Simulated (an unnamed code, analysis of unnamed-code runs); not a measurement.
**LiBr (Fm-3m):V_Br, thermodynamic levels from a 32-atom cell**

Aim: at which Fermi levels does V_Br in LiBr (Fm-3m) change its charge? The model is a cell of 32 host atoms with 1 Br taken out.

Main program and level: unnamed code; place-levels on PBE runs: charge-transition levels and formation energies with image-charge correction and potential alignment at the atomic sites.

**1. The structure**

The cell holds 31 atoms: 16 Li and 15 Br. Cell: a = 9.542 Å, b = 9.542 Å, c = 9.542 Å, α = 109.5°, β = 109.5°, γ = 109.5°. It derives from LiBr (space group Fm-3m). Nearest the centre at fractional (0.500, 0.500, 0.500): Li6 at 2.75 Å, Li7 at 2.75 Å, Li12 at 2.75 Å, Li10 at 2.75 Å, Li16 at 2.75 Å, Li15 at 2.75 Å, Br29 at 3.90 Å, Br18 at 3.90 Å.

The host's dielectric constants go in as inputs: 3.56 for the electrons alone, 12.63 with the ions, from a response run on this crystal (DFPT, PBEsol) at that run's own cell.

The cell's shortest repeat is 9.5 Å.

**2. The runs of each charge state**

Levels follow from differences of total energies between charge states, each relaxed by itself.

Each atom starts 0.05 Å or so off its site in a random direction: a symmetric start keeps its symmetry, and would miss off-centre moves and Jahn–Teller distortions. Forces are taken at the zone centre alone. The cell holds 1 electron fewer than the neutral one, with a uniform background that keeps it neutral on the whole.

The sampling was tested on the host first: at the k-points planned (1x1x1 Gamma-centred) its energy lies 0.015 eV an atom from the dense-mesh value, under the bound of 0.02 eV set for this test; that bounds the host's error, not the defect's.

One of the inputs; charge, spin and start change from state to state.

Contents of qp1.relax_smeared/input.yaml:

```yaml
crystal:
  lattice:
    - [-5.50888044, 5.50888044, 5.50888044]
    - [5.50888044, -5.50888044, 5.50888044]
    - [5.50888044, 5.50888044, -5.50888044]
  atoms:
    - { symbol: Li, position: [0.0, 0.0, 0.0] }
    - { symbol: Li, position: [0.0, 0.25, 0.75] }
    - { symbol: Li, position: [0.0, 0.5, 0.5] }
    - { symbol: Li, position: [0.0, 0.75, 0.25] }
    - { symbol: Li, position: [0.25, 0.0, 0.75] }
    - { symbol: Li, position: [0.25, 0.25, 0.5] }
    - { symbol: Li, position: [0.25, 0.5, 0.25] }
    - { symbol: Li, position: [0.25, 0.75, 0.0] }
    - { symbol: Li, position: [0.5, 0.0, 0.5] }
    - { symbol: Li, position: [0.5, 0.25, 0.25] }
    - { symbol: Li, position: [0.5, 0.5, 0.0] }
    - { symbol: Li, position: [0.5, 0.75, 0.75] }
    - { symbol: Li, position: [0.75, 0.0, 0.25] }
    - { symbol: Li, position: [0.75, 0.25, 0.0] }
    - { symbol: Li, position: [0.75, 0.5, 0.75] }
    - { symbol: Li, position: [0.75, 0.75, 0.5] }
    - { symbol: Br, position: [0.0, 0.0, 0.5] }
    - { symbol: Br, position: [0.0, 0.25, 0.25] }
    - { symbol: Br, position: [0.0, 0.5, 0.0] }
    - { symbol: Br, position: [0.0, 0.75, 0.75] }
    - { symbol: Br, position: [0.25, 0.0, 0.25] }
    - { symbol: Br, position: [0.25, 0.25, 0.0] }
    - { symbol: Br, position: [0.25, 0.5, 0.75] }
    - { symbol: Br, position: [0.25, 0.75, 0.5] }
    - { symbol: Br, position: [0.5, 0.0, 0.0] }
    - { symbol: Br, position: [0.5, 0.25, 0.75] }
    - { symbol: Br, position: [0.5, 0.5, 0.5] }
    - { symbol: Br, position: [0.5, 0.75, 0.25] }
    - { symbol: Br, position: [0.75, 0.0, 0.75] }
    - { symbol: Br, position: [0.75, 0.25, 0.5] }
    - { symbol: Br, position: [0.75, 0.5, 0.25] }
    - { symbol: Br, position: [0.75, 0.75, 0.0] }
  supercell: [1, 1, 1]
  defects: [{ vacancy: 26 }]
total_charge: 1
basis:
  ecutwfc: 420
  xc_grid: 2
hamiltonian:
  xc: pbe
kpoints:
  mp_grid: { grid: [1, 1, 1] }
scf:
  occupations: { method: fermi_dirac, width: 0.01 }
  max_iter: 80
output:
  forces: true
  charged_corrections: { epsilon: 3.56, static_epsilon: 12.63 }
relax:
  f_tol: 0.01
  max_steps: 80
  random_displacement: { amplitude: 0.05, seed: 7 }
checkpoint:
  write: "../qp1.relax_smeared.run"
  compress: false
  write_wavefunctions: true
  write_every: 100000
```

Run with:

```bash
$ dft run input.yaml --threads 4 --pin off --max-ram 7536MiB --backend cpu --events-out ev --progress --plain --runs-dir out
```

The run of this state that the levels use, under PBE:

Contents of qp1.point/input.yaml:

```yaml
crystal:
  checkpoint: "../qp1.relax_smeared.run"
  host: checkpoint
total_charge: 1
basis:
  ecutwfc: 420
  xc_grid: 2
hamiltonian:
  xc: pbe
kpoints:
  mp_grid: { grid: [1, 1, 1] }
scf:
  occupations: { method: fermi_dirac, width: 0.01 }
  max_iter: 80
output:
  forces: true
  eigenvalues: true
  charged_corrections:
    epsilon: 3.56
    static_epsilon: 12.63
    defect_position: [0.5, 0.5, 0.5]
  eigenstates: { localisation: true }
  populations: true
  band_densities: [{ bands: [v1, v1] }, { bands: [c1, c1] }]
  write_density: true
  write_potential: true
  volumetric_format: npy
  elf: true
checkpoint:
  read: "../qp1.relax_smeared.run"
  write: "../qp1.point.run"
  compress: false
  write_wavefunctions: false
  write_every: 100000
```

Relaxations under PBE at the zone centre alone; times on 4 threads of Intel Xeon 6975P-C (Granite Rapids), shared host:

```csv
charge,moment (μB),occupations,outcome,steps,largest displacement against the far atoms (Å),time
+1,0,fermi-dirac,converged,4,0.25,3.3 s
0,1,fermi-dirac,converged,3,0.03,5.5 s
```

Single points under PBE at the zone centre alone; times on 4 threads of Intel Xeon 6975P-C (Granite Rapids), shared host:

```csv
charge,moment (μB),occupations,outcome,time
+1,0,fermi-dirac,converged,0.97 s
0,1,fermi-dirac,converged,4.3 s
```

Distances (Å) from the ideal centre to the nearest atoms after relaxation with PBE:

```csv
charge,moment (μB),1.,2.,3.,4.,5.,6.
0,1,Li 2.78,Li 2.78,Li 2.78,Li 2.78,Li 2.79,Li 2.79
+1,0,Li 2.99,Li 2.99,Li 2.99,Li 3.01,Li 3.01,Li 3.01
```

**3. Levels against the band edges, PBE**

A charged cell interacts with its images and the background, and its potential has another zero than the host's. place-levels removes the first by a point-charge model, screened by the static dielectric constant since the ions have relaxed around the charge, and the second by comparing potentials at atoms far from the defect.

The host is a run of the defect-free crystal in the same cutoffs, grids and k-points, so that basis and sampling errors cancel in part in the differences. Its band edges come from a run of the primitive cell that searches the zone for them. Chemical potentials are energies per atom of Br (solid Br2 (Cmce)), run with the same functional and cutoff.

Contents of levels.point.yaml:

```yaml
host:
  run: host.point.run
  levels_from: { run: edges.point.run }
states: [qp1.point.run, q0_M1.point.run]
geometry_from:
  qp1.point.run: qp1.relax_smeared.run
  q0_M1.point.run: q0_M1.relax_smeared.run
chemical_potentials:
  Br:
    energy: -2783.181361
    dataset: "<sha256 of the dataset>"
epsilon: 3.56
static_epsilon: 12.63
vertical:
  - { from: qp1.point.run, to: qp1.point_neutral.run }
```

Run with:

```bash
$ dft place-levels levels.point.yaml -- --threads 4 --pin off --max-ram 7536MiB
```

Numbers of over 12 decimals in the logs are rounded to 6 here.

What it wrote:

```text
[... repeated set-up lines and file paths are left out, and long positions are rounded to six places ...]
(+1/0) 3.768 eV above the valence edge, 1.147 eV under the conduction edge
formation energy of charge +1: -0.091 eV with the Fermi level at the valence edge
formation energy of charge 0: +3.677 eV with the Fermi level at the valence edge
vertical +1 to 0: no energy, since no alignment is typed
  the change from vertical[0].from (qp1.point.run) to vertical[0].to (qp1.point_neutral.run): by its potential at epsilon 3.56 it stands at 0.499 0.500 0.500, with an rms radius of about 2.1 Å (1.2 1.2 1.2 Å across the planes of the cell's vectors); [...]
  edges by pbe of host.levels_from (edges.point.run), its mesh sampled to repeats of 35.06 Å (the valence edge -0.016 eV and the conduction edge -0.011 eV from those of the host's own run), gap 4.915 eV; the host is sampled to repeats of 9.54 Å
  the defect's cells are sampled to repeats of 9.54 Å, like sampling
  charge +1: -45073.7761 eV with its correction of -0.235 eV, at epsilon 12.63, aligned at sites: -0.4230 eV, mean over 13 atomic sites at or beyond 4.77 Å from the defect at [0.5000, 0.5000, 0.5000], with +0.000000 for the charge's moments and without [...]
  charge 0: +0.000 eV for its dipole among its images, +0.000 omitted
  of states[0] (qp1.point.run): its only k-point is the zone centre, where a defect's energies can be off by tenths of an eV or more: see "From the zone centre to a mesh" in the quickstart; [...]
  of states[1] (q0_M1.point.run): its only k-point is the zone centre, where a defect's energies can be off by tenths of an eV or more: see "From the zone centre to a mesh" in the quickstart
  of vertical[0].from (qp1.point.run): its only k-point is the zone centre, where a defect's energies can be off by tenths of an eV or more: see "From the zone centre to a mesh" in the quickstart
  of vertical[0].to (qp1.point_neutral.run): its only k-point is the zone centre, where a defect's energies can be off by tenths of an eV or more: see "From the zone centre to a mesh" in the quickstart
```

Elapsed: 0.12 s, on 4 threads of Intel Xeon 6975P-C (Granite Rapids), shared host.

Levels between the charges placed, in eV above the valence top:

```csv
,gap (eV),(+1/0)
PBE,4.91,3.77
```

Corrections by state:

```csv
charge,moment (μB),image terms and alignment (eV),band filling (eV),ε used,"over the lowest of its charge, as the program ranks them, band filling apart (eV)"
+1,0.0,-0.235,-,12.63,0.000
0,1.0,0.000,-,-,0.000
```

The charged structures listed were also run neutral, and place-levels reads from each pair, by the potential or the spins, how wide the charge is by which they differ; that can be the carrier of either run.

```csv
charge,rms radius (Å),spread where it is widest against the cell (Å),wide from (Å),reading
+1,2.1,1.20,1.35,narrow
```

The neutral runs of these pairs need not share the spin of the lowest neutral state, and very wide values only mean spread over the cell.

From the program's caveats on the states, each cut to its opening words:

- charge +1, 0 (1 μB): its only k-point is the zone centre, where a defect's energies can be off by tenths of an eV or more
- charge +1: its alignment with the host at atomic sites is doubtful: the mean over the far sites moves by +0.2883 eV from their farther parts to their nearer, more than [...]

The host's formation energy from the elements is -1.546 eV per atom; it sets how far the chemical potentials can move.

Limit set by the element alone; other compounds of these elements are not counted. Chemical potentials from the elements' reference states: Br 0.00 eV, Li -3.09 eV. Formation energy by charge state (Br-rich; gap 4.91 eV):

```csv
charge,at valence top (eV),at conduction bottom (eV),correction included (eV)
+1,-0.09,4.82,-0.23
0,3.68,3.68,0.00
```

Fermi level (eV), lowest formation energy (eV) and a bar from the least value:
```
     0.00      -0.09 
     0.45       0.36 ####
     0.89       0.80 #######
     1.34       1.25 ###########
     1.79       1.69 ##############
     2.23       2.14 ##################
     2.68       2.59 #####################
     3.13       3.04 #########################
     3.58       3.48 ############################
     4.02       3.68 ##############################
     4.47       3.68 ##############################
     4.91       3.68 ##############################
```

Limit set by the element alone; other compounds of these elements are not counted. Chemical potentials from the elements' reference states: Li 0.00 eV, Br -3.09 eV. Formation energies (Li-rich), with the Fermi level at the valence top and at the conduction bottom (gap 4.91 eV):

```csv
charge,at valence top (eV),at conduction bottom (eV),correction included (eV)
+1,-3.18,1.73,-0.23
0,0.58,0.58,0.00
```

(Fermi level (eV), lowest formation energy (eV)): (0.00, -3.18), (0.45, -2.74), (0.89, -2.29), (1.34, -1.84), (1.79, -1.40), (2.23, -0.95), (2.68, -0.50), (3.13, -0.05), (3.58, 0.39), (4.02, 0.58), (4.47, 0.58), (4.91, 0.58)

**4. Results**

- gap of the host: 4.91 eV (PBE)
- level (plus 1/0): 3.77 eV above the valence top
- lowest of the charges placed, just above the valence top (0.02 eV): +1
- lowest of the charges placed, just below the conduction bottom (0.02 eV): 0
- lowest formation energy at mid-gap of the charges run, Br-rich: 2.37 eV
- lowest formation energy at mid-gap of the charges run, Li-rich: -0.73 eV

Of the charges placed (0 and +1), the lowest changes at 3.77 eV (+1/0) above the valence top, in a gap of 4.91 eV. Charges above +1 and below 0 were not placed, so these runs say nothing of levels that involve them. States placed: +1 at 0 μB; 0 at 1 μB. Other spin states or structures, where not listed, weren't placed. The program doubts the alignment of potentials for at least one state, a sign that the cell is small. Keep in mind: sampling at the zone centre alone can move energies of charged and open-shell states by tenths of an eV or more in cells of this size; PBE makes the gap too small and tends to spread out bound carriers.

[Logs are printed without paths, hosts, clocks, repeated set-up lines and the standing remarks that a program may print on its own settings, such as how far it seeks lower states.]

[Hosts, paths, dates, database ids (printed as entryN), source tags and the programs' standing remarks are cut or masked in the printed files.]

[Where a table of states has a column of steps, it counts the stored structures, which are thinned; the runs took as many ionic steps or more.]

[A defect's name tells the site on which it was built; relaxed atoms can leave that site.]

[For some hosts the program warned that the k-mesh of the response run may be too coarse for force constants and the static dielectric constant; such warnings are not shown here.]
